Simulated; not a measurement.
# Mn3ZnC: parallel and opposed starts

Wanted: the moments of Mn3ZnC and the energy of each order that was tried.

Main program and level: unnamed code; PBEsol; plane-wave spin-polarised DFT, collinear, PAW, self-consistent single point; PAW set soft_1.

## Step 1: The starting structure

It takes space group Pm-3m (No. 221, cubic). Conventional cell: a = 3.876 Å, b = 3.876 Å, c = 3.876 Å, α = 90.00°, β = 90.00°, γ = 90.00°. Nearest to Mn lie 2 C at 1.94 Å and 8 Mn at 2.74 Å and 4 Zn at 2.74 Å. Zn has 12 Mn at 2.74 Å nearest. C has 6 Mn at 1.94 Å nearest. Farther neighbours are not listed.

## Step 2: Run 1 (ferro +++)

The first start has every moment pointing the same way.

input.yaml reads:

```yaml
crystal:
  lattice:
    - [3.875537, 0.0, 0.0]
    - [0.0, 3.875537, 0.0]
    - [0.0, 0.0, 3.875537]
  atoms:
    - { symbol: Mn, position: [0.0, 0.5, 0.5], spin: 3.5 }
    - { symbol: Mn, position: [0.5, 0.5, 0.0], spin: 3.5 }
    - { symbol: Mn, position: [0.5, 0.0, 0.5], spin: 3.5 }
    - { symbol: Zn, position: [0.0, 0.0, 0.0] }
    - { symbol: C, position: [0.5, 0.5, 0.5] }
magnetization:
  spin_polarized: true
kpoints:
  mp_grid: { grid: [10, 10, 10] }
hamiltonian:
  xc: pbesol
  pseudopotentials: { kind: paw, paw: { folder: soft_1 }, xc_functional: pbe }
scf:
  occupations: { method: fermi_dirac, width: 0.1 }
  lower_state_search: "off"
checkpoint:
  write: ground.run
  compress: false
  write_wavefunctions: false
  write_every: 100000
output:
  write_density: true
  write_potential: true
  elf: true
  volumetric_format: npy
```

Launch:

```console
> dft run input.yaml --threads 4 --pin off --max-ram 8192MiB --backend cpu --events-out ev --progress --plain --runs-dir out
```

Numbers of over 12 decimals in the logs are rounded to 6 here.

Output:

```text
Engine: dft, aarch64-unknown-linux-gnu
Pseudopotentials: kind: paw
Pseudopotential: Mn, paw, valence charge 15, recommended cutoff 420 eV (normal), soft_1/Mn.paw
Pseudopotential: Zn, paw, valence charge 12, recommended cutoff 420 eV (normal), soft_1/Zn.paw
Pseudopotential: C, paw, valence charge 4, recommended cutoff 420 eV (normal), soft_1/C.paw
Functional definition: PBEsol
  exchange = pbesol_x
  correlation = pbesol_c
Crystal: 5 atoms, lattice volume = 58.210 Å³
Basis set: ecut = 420 eV, 1141 PW (Γ)
Bands: 43, of which v1, the nominal top of the filled ones, is band 31 counted from 1 (30 counted from 0)
Symmetry: 48 space group operations
Space group: Pm-3m (ITA 221), of the structure as read, at distance tolerance 3.9e-5 Å
Magnetic group: BNS 221.92 (UNI 1594), of the structure as read, at distance tolerance 3.9e-5 Å
k-points: 56 of 1000
Non-local potential: Mn, projectors of the file, l = 0: 3, l = 1: 2, l = 2: 3, l = 3: 1
Non-local potential: Zn, projectors of the file, l = 0: 2, l = 1: 2, l = 2: 3, l = 3: 1
Non-local potential: C, projectors of the file, l = 0: 2, l = 1: 2, l = 2: 1
PAW form: soft (Blöchl's): semilocal exchange-correlation on the pseudo side does not see the compensation charge
PAW frozen core: Mn, regenerated for the run's functional, and the local potential with it (the file was generated under x = pbe(κ = 0.804, μ = 0.219515), c = pbe(β = 0.066725))
PAW frozen core: Zn, regenerated for the run's functional, and the local potential with it (the file was generated under x = pbe(κ = 0.804, μ = 0.219515), c = pbe(β = 0.066725))
PAW frozen core: C, regenerated for the run's functional, and the local potential with it (the file was generated under x = pbe(κ = 0.804, μ = 0.219515), c = pbe(β = 0.066725))
PAW one-centre angular grid: Mn, 590 points (default); XC on 64 Gauss nodes
PAW one-centre angular grid: Zn, 590 points (default); XC on 64 Gauss nodes
PAW one-centre angular grid: C, 110 points (default); XC on 64 Gauss nodes
Initial density: superposition of atomic densities (chi_scale 0.1, normalization cell, long waves kept (reshape's long-wave potential 0.01 eV rms))
Starting moments: Σ|m| = 10.5 μB on 3 of 5 sites
Initial wavefunctions: pseudopotential atomic-orbital guess
Functional: x = pbesol(κ = 0.804, μ = 0.123457), c = pbesol(β = 0.046)
SCF iter   1: F=—  HF=-15134.877522 eV  |F-HF|=—  |Δ(HF+E_count)|=         —  Δρ=6.34e-2 (↑4.08e-2 ↓6.34e-2)  dr2=6.39e0  dr2_m=6.67e-1  M=8.417 μB ∫|m|=8.947 μB  β_m=0.30  ethr=3.10e-3  ⟨swp⟩=6.3  Hψ=18132  notcnv=0  defer=4
preconditioner: auto → Kerker (q_TF=auto, 2.750 Å⁻¹)  [metal: Δε(μ)=0.004 eV  Ē_g=8.308 eV  σ=0.100 eV  W_gap=0.01  n_scr=18 (ndim 8)  ℏωp=29.6 eV  f_vac=0.000  D(μ)=4.33/eV (n_scr^D=56)]
spin=Collinear: Kerker preconditioning applied to the charge; magnetization (m = ρ↑ − ρ↓) channel mixes plain (no charge-response kernel on spin).
SCF iter   2: F=—  HF=-15134.179516 eV  |F-HF|=—  |Δ(HF+E_count)|=   6.98e-1  Δρ=4.87e-2 (↑3.60e-2 ↓4.87e-2)  dr2=2.33e0  dr2_m=7.60e-1  M=8.157 μB ∫|m|=8.797 μB  β_m=0.30  ethr=3.10e-3  ⟨swp⟩=2.0  Hψ=8587  notcnv=0  defer=261
Mixer restart at iter 2: flushing history
spin-set hold released at iteration 2 (the charge has settled, or the pull on large starting moments outlasts its swing): the magnetisation degrees of freedom join the quasi-Newton model from the next iteration; the mixer history was flushed
SCF iter   3: F=—  HF=-15134.034189 eV  |F-HF|=—  |Δ(HF+E_count)|=   1.45e-1  Δρ=4.17e-2 (↑3.23e-2 ↓4.17e-2)  dr2=1.19e0  dr2_m=6.36e-1  M=7.813 μB ∫|m|=8.527 μB  β_m=0.48  ethr=3.10e-3  ⟨swp⟩=1.7  Hψ=5879  notcnv=0  defer=260
SCF iter   4: F=—  HF=-15133.991041 eV  |F-HF|=—  |Δ(HF+E_count)|=   4.31e-2  Δρ=1.64e-2 (↑1.64e-2 ↓1.34e-2)  dr2=1.27e-1  dr2_m=1.07e-1  M=7.098 μB ∫|m|=7.883 μB  β_m=0.68  ethr=1.96e-3  ⟨swp⟩=2.3  Hψ=6939  notcnv=0  defer=260
SCF iter   5: F=—  HF=-15133.997788 eV  |F-HF|=—  |Δ(HF+E_count)|=   6.75e-3  Δρ=5.26e-3 (↑4.04e-3 ↓5.26e-3)  dr2=2.06e-2  dr2_m=1.48e-3  M=6.806 μB ∫|m|=7.555 μB  β_m=0.64  ethr=2.09e-4  ⟨swp⟩=2.1  Hψ=8810  notcnv=0  defer=258
SCF iter   6: F=—  HF=-15133.992281 eV  |F-HF|=—  |Δ(HF+E_count)|=   5.51e-3  Δρ=3.48e-3 (↑3.48e-3 ↓9.13e-4)  dr2=4.41e-3  dr2_m=2.05e-3  M=6.787 μB ∫|m|=7.518 μB  β_m=0.74  ethr=3.37e-5  ⟨swp⟩=2.0  Hψ=8192  notcnv=0  defer=269
SCF iter   7: F=—  HF=-15133.991774 eV  |F-HF|=—  |Δ(HF+E_count)|=   5.07e-4  Δρ=9.53e-4 (↑5.47e-4 ↓9.53e-4)  dr2=3.60e-4  dr2_m=1.89e-4  M=6.765 μB ∫|m|=7.475 μB  β_m=0.85  ethr=7.23e-6  ⟨swp⟩=2.1  Hψ=7118  notcnv=0  defer=269
SCF iter   8: F=—  HF=-15133.991909 eV  |F-HF|=—  |Δ(HF+E_count)|=   1.35e-4  Δρ=9.16e-4 (↑9.16e-4 ↓3.66e-4)  dr2=1.90e-4  dr2_m=1.93e-4  M=6.753 μB ∫|m|=7.458 μB  β_m=0.74  ethr=5.89e-7  ⟨swp⟩=2.0  Hψ=6611  notcnv=0  defer=269
SCF iter   9: F=—  HF=-15133.991876 eV  |F-HF|=—  |Δ(HF+E_count)|=   3.38e-5  Δρ=3.36e-4 (↑2.68e-4 ↓3.36e-4)  dr2=2.56e-5  dr2_m=3.74e-5  M=6.748 μB ∫|m|=7.451 μB  β_m=0.87  ethr=3.11e-7  ⟨swp⟩=2.0  Hψ=7111  notcnv=0  defer=269
SCF iter  10: F=—  HF=-15133.991898 eV  |F-HF|=—  |Δ(HF+E_count)|=   2.24e-5  Δρ=2.11e-4 (↑2.11e-4 ↓3.63e-5)  dr2=2.65e-5  dr2_m=5.19e-6  M=6.737 μB ∫|m|=7.436 μB  β_m=0.94  ethr=4.20e-8  ⟨swp⟩=2.0  Hψ=6543  notcnv=0  defer=269
SCF iter  11: F=—  HF=-15133.991896 eV  |F-HF|=—  |Δ(HF+E_count)|=   2.30e-6  Δρ=3.68e-5 (↑3.68e-5 ↓2.15e-5)  dr2=1.91e-6  dr2_m=1.13e-7  M=6.735 μB ∫|m|=7.433 μB  β_m=0.96  ethr=4.20e-8  ⟨swp⟩=2.1  Hψ=5857  notcnv=0  defer=269
SCF iter  12: F=—  HF=-15133.991895 eV  |F-HF|=—  |Δ(HF+E_count)|=   3.42e-7  Δρ=1.08e-5 (↑9.15e-6 ↓1.08e-5)  dr2=2.03e-7  dr2_m=1.81e-9  M=6.735 μB ∫|m|=7.433 μB  β_m=0.98  ethr=3.13e-9  ⟨swp⟩=2.0  Hψ=5246  notcnv=0  defer=269
SCF iter  13: F=-15133.991895 eV  HF=-15133.991895 eV  |F-HF|=1.26e-9  |Δ(HF+E_count)|=   6.44e-8  Δρ=2.48e-6 (↑2.48e-6 ↓1.96e-6)  dr2=2.83e-9  dr2_m=1.30e-9  M=6.735 μB ∫|m|=7.433 μB  ethr=1.64e-10  ⟨swp⟩=9.2  Hψ=12805  notcnv=0
SCF 1 converged in 13 iterations: F = -15133.991895 eV  dr2 = 2.83e-9
  greatest PAW one-centre occupation: 1.001 electrons in one spin orbital (limit 2), on the Mn atom at site 2 (counted from 0), in its partial waves of l = 1
SCF converged after 13 iterations
Magnetization: 6.7351 μB (33.8676 up, 27.1324 down)
Absolute magnetization: 7.4430 μB (∫|ρ↑−ρ↓|, with the PAW one-centre terms)
Spin contamination: 0.1314 ħ² per cell (⟨S²⟩ above its minimum at these occupations)
Per-site moments (μB) at R_I (Å): [(2.017895, 0.79932950625), (2.017895, 0.79932950625), (2.017895, 0.79932950625), (-0.067760, 1.130423), (-0.161733, 0.79932950625)]
Free energy (F): -15133.991895 eV
Harris-Foulkes:  -15133.991895 eV  (|F-HF|=1.26e-9)
Internal energy: -15133.868435 eV  (E = F + TS)
E sigma→0 (E₀):  -15133.930165 eV
Entropy (-TS):   -0.123460 eV (-24.692 meV/atom)
Fermi energy:    14.932550 eV
--- Per-component energies (eV) ---
  E_band       = -582.058382
  E_kinetic    = 1191.817505
  E_local      = -8025.697742  (includes V_loc(G=0)·N_el)
  E_nonlocal   = 2218.414354
  E_hartree    = 3015.894078
  E_xc         = -451.609202
  E_vxc        = -529.287126  (∫ρ·V_xc dr)
  E_paw        = -5845.819759  (= ΣΔE_a)
  E_vpaw       = -1469.097377  (= ΣTr[D̂ρ^β])
  E_aug_tail   = 0.000093  (compensation charges beyond the density's cutoff)
  E_ewald      = -7238.195171
  E_core_change = 1.327408  (= ΣΔE_core)
  E_smearing   = -0.123460  (= −TS)
  E_closure    = 0.000000  (closes the sum)
  Σ components = -15133.991895   (vs F -15133.991895, Δ=0.00e0)
--- Band table (eV; the first three rows and the last of 112) ---
  k-point 0 ↑: bands = [... 27 lower, 13.7655, 13.7655, 13.7655, 13.8554, 13.8554, 14.8334, 14.9870, 14.9870, ... 8 higher]
  k-point 1 ↑: bands = [... 27 lower, 13.7441, 13.7686, 13.7686, 13.8549, 13.9522, 14.7862, 14.9871, 15.0583, ... 8 higher]
  k-point 2 ↑: bands = [... 27 lower, 13.6870, 13.7635, 13.7635, 13.8524, 13.8878, 14.6492, 14.9874, 15.2660, ... 8 higher]
  k-point 55 ↓: bands = [... 27 lower, 14.8847, 14.9266, 14.9266, 14.9266, 16.6068, 16.6068, 17.1032, 17.1032, ... 8 higher]
```

The job ended after 6.3 s (4 threads of Arm Neoverse V1, shared host; peak memory 0.49 GiB; 24 s of CPU time).

Site moment by atom:

| atom | site moment (μB) |
| --- | --- |
| Mn1 | 2.02 |
| Mn2 | 2.02 |
| Mn3 | 2.02 |
| Zn4 | -0.07 |
| C5 | -0.16 |

The run ends ferromagnetic, with moments up to 2.02 μB.

Spin density in the ac plane at fractional y = 0.500, with atoms of Mn and C within 0.2 Å of it.

Ten even steps from '_' (-0.1 e/Å³) to '@' (4.5 e/Å³), each cell a mean:
```
__________::==**==..________
____________..::..__________
____________________________
____________________________
....______________________..
**--..__________________..==
@@++..__________________::**
##==..__________________..==
::..______________________::
____________________________
____________________________
____________......__________
__________..==++--..________
__________::##@@**..________
```
Columns run along a (3.9 Å), rows up along c (3.9 Å). Atoms in or near the plane, at fractional coordinates: Mn at (0.00, 0.50), Mn at (0.50, 0.00), C at (0.50, 0.50).

Valence density in the ac plane at fractional y = 0.500, with atoms of Mn and C within 0.2 Å of it. It is the smooth field of the valence electrons, not physical close to the nuclei.

Values in e/Å³, 14 rows by 14 columns, each cell a mean:
```
 0  0  0  0  1  5 14 19 12  3  1  0  0  0
 0  0  0  0  1  2  5  7  4  1  0  0  0  0
 0  0  0  0  0  1  1  1  1  1  0  0  0  0
 1  1  0  0  0  1  1  1  1  0  0  0  0  1
 4  3  1  0  1  1  1  1  1  1  0  1  1  3
16 10  3  1  1  1  2  2  2  1  1  1  4 12
27 16  4  1  1  1  2  2  2  1  1  1  7 19
19 12  3  1  1  1  2  2  2  1  1  1  5 14
 7  4  1  1  1  1  1  1  1  1  1  1  2  5
 1  1  0  0  0  1  1  1  1  1  0  0  1  1
 0  0  0  0  0  1  1  1  1  0  0  0  0  0
 0  0  0  0  0  1  3  4  3  1  0  0  0  0
 0  0  0  0  1  4 12 16 10  3  1  0  0  0
 0  0  0  0  1  7 19 27 16  4  1  0  0  0
```
Columns run along a (3.9 Å), rows up along c (3.9 Å). Atoms in or near the plane, at fractional coordinates: Mn at (0.00, 0.50), Mn at (0.50, 0.00), C at (0.50, 0.50).

ELF in the ac plane at fractional y = 0.500, with atoms of Mn and C within 0.2 Å of it. It is the smooth field of the valence electrons, not physical close to the nuclei.

Ten even steps from '_' (0.05) to '@' (0.78), each cell a mean:
```
----::..::++%%@@##==::..----
------::..--++**++::..::----
..::::::::::::::::::::::::..
::::..::==++++++++++==::..::
++==::::**%%%%%%@@%%++::::==
%%##--::**@@++--**@@++::++##
@@%%==::##%%::__--%%++::**@@
@@##==::##%%==::++%%++::++%%
**++::::**@@%%%%@@%%++::--++
--::..::++**####****==::..::
....::--::::::::::::::::::..
::::--::..::====--::..::--::
----::..::++##%%##==::::----
==--::..--**@@@@%%++::..----
```
Columns run along a (3.9 Å), rows up along c (3.9 Å). Atoms in or near the plane, at fractional coordinates: Mn at (0.00, 0.50), Mn at (0.50, 0.00), C at (0.50, 0.50).

## Step 3: Start 2: ferri ++−

Opposed moments come next; the k mesh has the same density, so that energies compare.

input.yaml, the sections that differ from step 2:

```yaml
crystal:
  lattice:
    - [3.875537, 0.0, 0.0]
    - [0.0, 3.875537, 0.0]
    - [0.0, 0.0, 3.875537]
  atoms:
    - { symbol: Mn, position: [0.0, 0.5, 0.5], spin: 3.5 }
    - { symbol: Mn, position: [0.5, 0.5, 0.0], spin: 3.5 }
    - { symbol: Mn, position: [0.5, 0.0, 0.5], spin: -3.5 }
    - { symbol: Zn, position: [0.0, 0.0, 0.0] }
    - { symbol: C, position: [0.5, 0.5, 0.5] }
# magnetization, kpoints, hamiltonian, scf, checkpoint: as in step 2
# output: removed
```

Output:

```text
[...]
Crystal: 5 atoms, lattice volume = 58.210 Å³
Basis set: ecut = 420 eV, 1141 PW (Γ)
Bands: 43, of which v1, the nominal top of the filled ones, is band 31 counted from 1 (30 counted from 0)
Symmetry: 16 space group operations
[...]
k-points: 126 of 1000
[...]
Starting moments: Σ|m| = 10.5 μB on 3 of 5 sites
[...]
SCF iter   1: F=—  HF=-15134.879022 eV  |F-HF|=—  |Δ(HF+E_count)|=         —  Δρ=5.88e-2 (↑4.77e-2 ↓5.88e-2)  dr2=7.63e0  dr2_m=5.69e-1  M=2.823 μB ∫|m|=8.995 μB  β_m=0.30  ethr=3.10e-3  ⟨swp⟩=5.7  Hψ=40594  notcnv=0  defer=28
[...]
SCF iter  18: F=-15133.810905 eV  HF=-15133.810905 eV  |F-HF|=3.48e-8  |Δ(HF+E_count)|=   4.72e-7  Δρ=9.29e-6 (↑6.81e-6 ↓9.29e-6)  dr2=5.45e-8  dr2_m=6.01e-9  M=0.993 μB ∫|m|=6.201 μB  ethr=1.64e-10  ⟨swp⟩=2.0  Hψ=30366  notcnv=0
SCF 1 converged in 18 iterations: F = -15133.810905 eV  dr2 = 5.45e-8
[...]
SCF converged after 18 iterations
Magnetization: 0.9934 μB (30.9967 up, 30.0033 down)
Absolute magnetization: 6.2132 μB (∫|ρ↑−ρ↓|, with the PAW one-centre terms)
[...]
Per-site moments (μB) at R_I (Å): [(1.495526, 0.79932950625), (1.495526, 0.79932950625), (-2.068516, 0.79932950625), (-0.019533, 1.130423), (-0.027532, 0.79932950625)]
Free energy (F): -15133.810905 eV
[...]
Internal energy: -15133.643275 eV  (E = F + TS)
E sigma→0 (E₀):  -15133.727090 eV
Entropy (-TS):   -0.167630 eV (-33.526 meV/atom)
Fermi energy:    14.862790 eV
[...]
```

The job ended after 15 s (4 threads; peak memory 0.68 GiB).

Site moment by atom:

```
atom  site moment (μB)
 Mn1              1.50
 Mn2              1.50
 Mn3             -2.07
 Zn4             -0.02
  C5             -0.03
```

The run ends ferrimagnetic, with moments up to 2.07 μB, 36.2 meV an atom above the first run in free energy.

## Step 4: Run 3 (antiferro q=(0,0,1/2) +−+−−+)

Wavevectors q are in fractions of the reciprocal vectors of the first cell as typed.

The cell is doubled to 10 atoms to hold this order.

input.yaml, the sections that differ from step 3:

```yaml
crystal:
  lattice:
    - [3.875537, 0.0, 0.0]
    - [0.0, 3.875537, 0.0]
    - [0.0, 0.0, 7.751074]
  atoms:
    - { symbol: Mn, position: [0.0, 0.5, 0.25], spin: 3.5 }
    - { symbol: Mn, position: [0.0, 0.5, 0.75], spin: -3.5 }
    - { symbol: Mn, position: [0.5, 0.5, 0.0], spin: 3.5 }
    - { symbol: Mn, position: [0.5, 0.5, 0.5], spin: -3.5 }
    - { symbol: Mn, position: [0.5, 0.0, 0.25], spin: -3.5 }
    - { symbol: Mn, position: [0.5, 0.0, 0.75], spin: 3.5 }
    - { symbol: Zn, position: [0.0, 0.0, 0.0] }
    - { symbol: Zn, position: [0.0, 0.0, 0.5] }
    - { symbol: C, position: [0.5, 0.5, 0.25] }
    - { symbol: C, position: [0.5, 0.5, 0.75] }
kpoints:
  mp_grid: { grid: [10, 10, 5] }
# magnetization, hamiltonian, scf, checkpoint: as in step 3
```

Output:

```text
[...]
Crystal: 10 atoms, lattice volume = 116.419 Å³
Basis set: ecut = 420 eV, 2281 PW (Γ)
Bands: 86, of which v1, the nominal top of the filled ones, is band 61 counted from 1 (60 counted from 0)
Symmetry: 8 space group operations
[...]
k-points: 63 of 500 (time reversal used)
[...]
Starting moments: Σ|m| = 21 μB on 6 of 10 sites
[...]
Free energy (F): -30267.758747 eV
[...]
Internal energy: -30267.475043 eV  (E = F + TS)
E sigma→0 (E₀):  -30267.616895 eV
Entropy (-TS):   -0.283704 eV (-28.370 meV/atom)
Fermi energy:    14.894475 eV
[...]
[key lines of the parts left out:]
SCF converged after 19 iterations
Magnetization: 0.0000 μB (61.0000 up, 61.0000 down)
```

The job ended after 33 s (4 threads; peak memory 0.99 GiB; 2.2 min of CPU time).

Site moment by atom:

```csv
atom,site moment (μB)
Mn1,2.03
Mn2,-2.03
Mn3,1.59
Mn4,-1.59
Mn5,-2.03
Mn6,2.03
Zn7,-0.02
Zn8,0.02
C9,0.00
C10,0.00
```

The run ends antiferromagnetic, with moments up to 2.03 μB, 22.5 meV an atom above the first run in free energy.

[end of part 1 of 2]

[Logs and program files are shortened in this print: banners, set-up blocks, solver, clock and traceback lines can be left out without a mark of their own.]

[Logs are printed without paths, hosts, clocks, repeated set-up lines and the standing remarks that a program may print on its own settings, such as how far it seeks lower states.]

[Hosts, paths, dates, database ids (printed as entryN), source tags and the programs' standing remarks are cut or masked in the printed files.]

[Where a cell is said to come from a database of computed structures, the database is the Materials Project.]
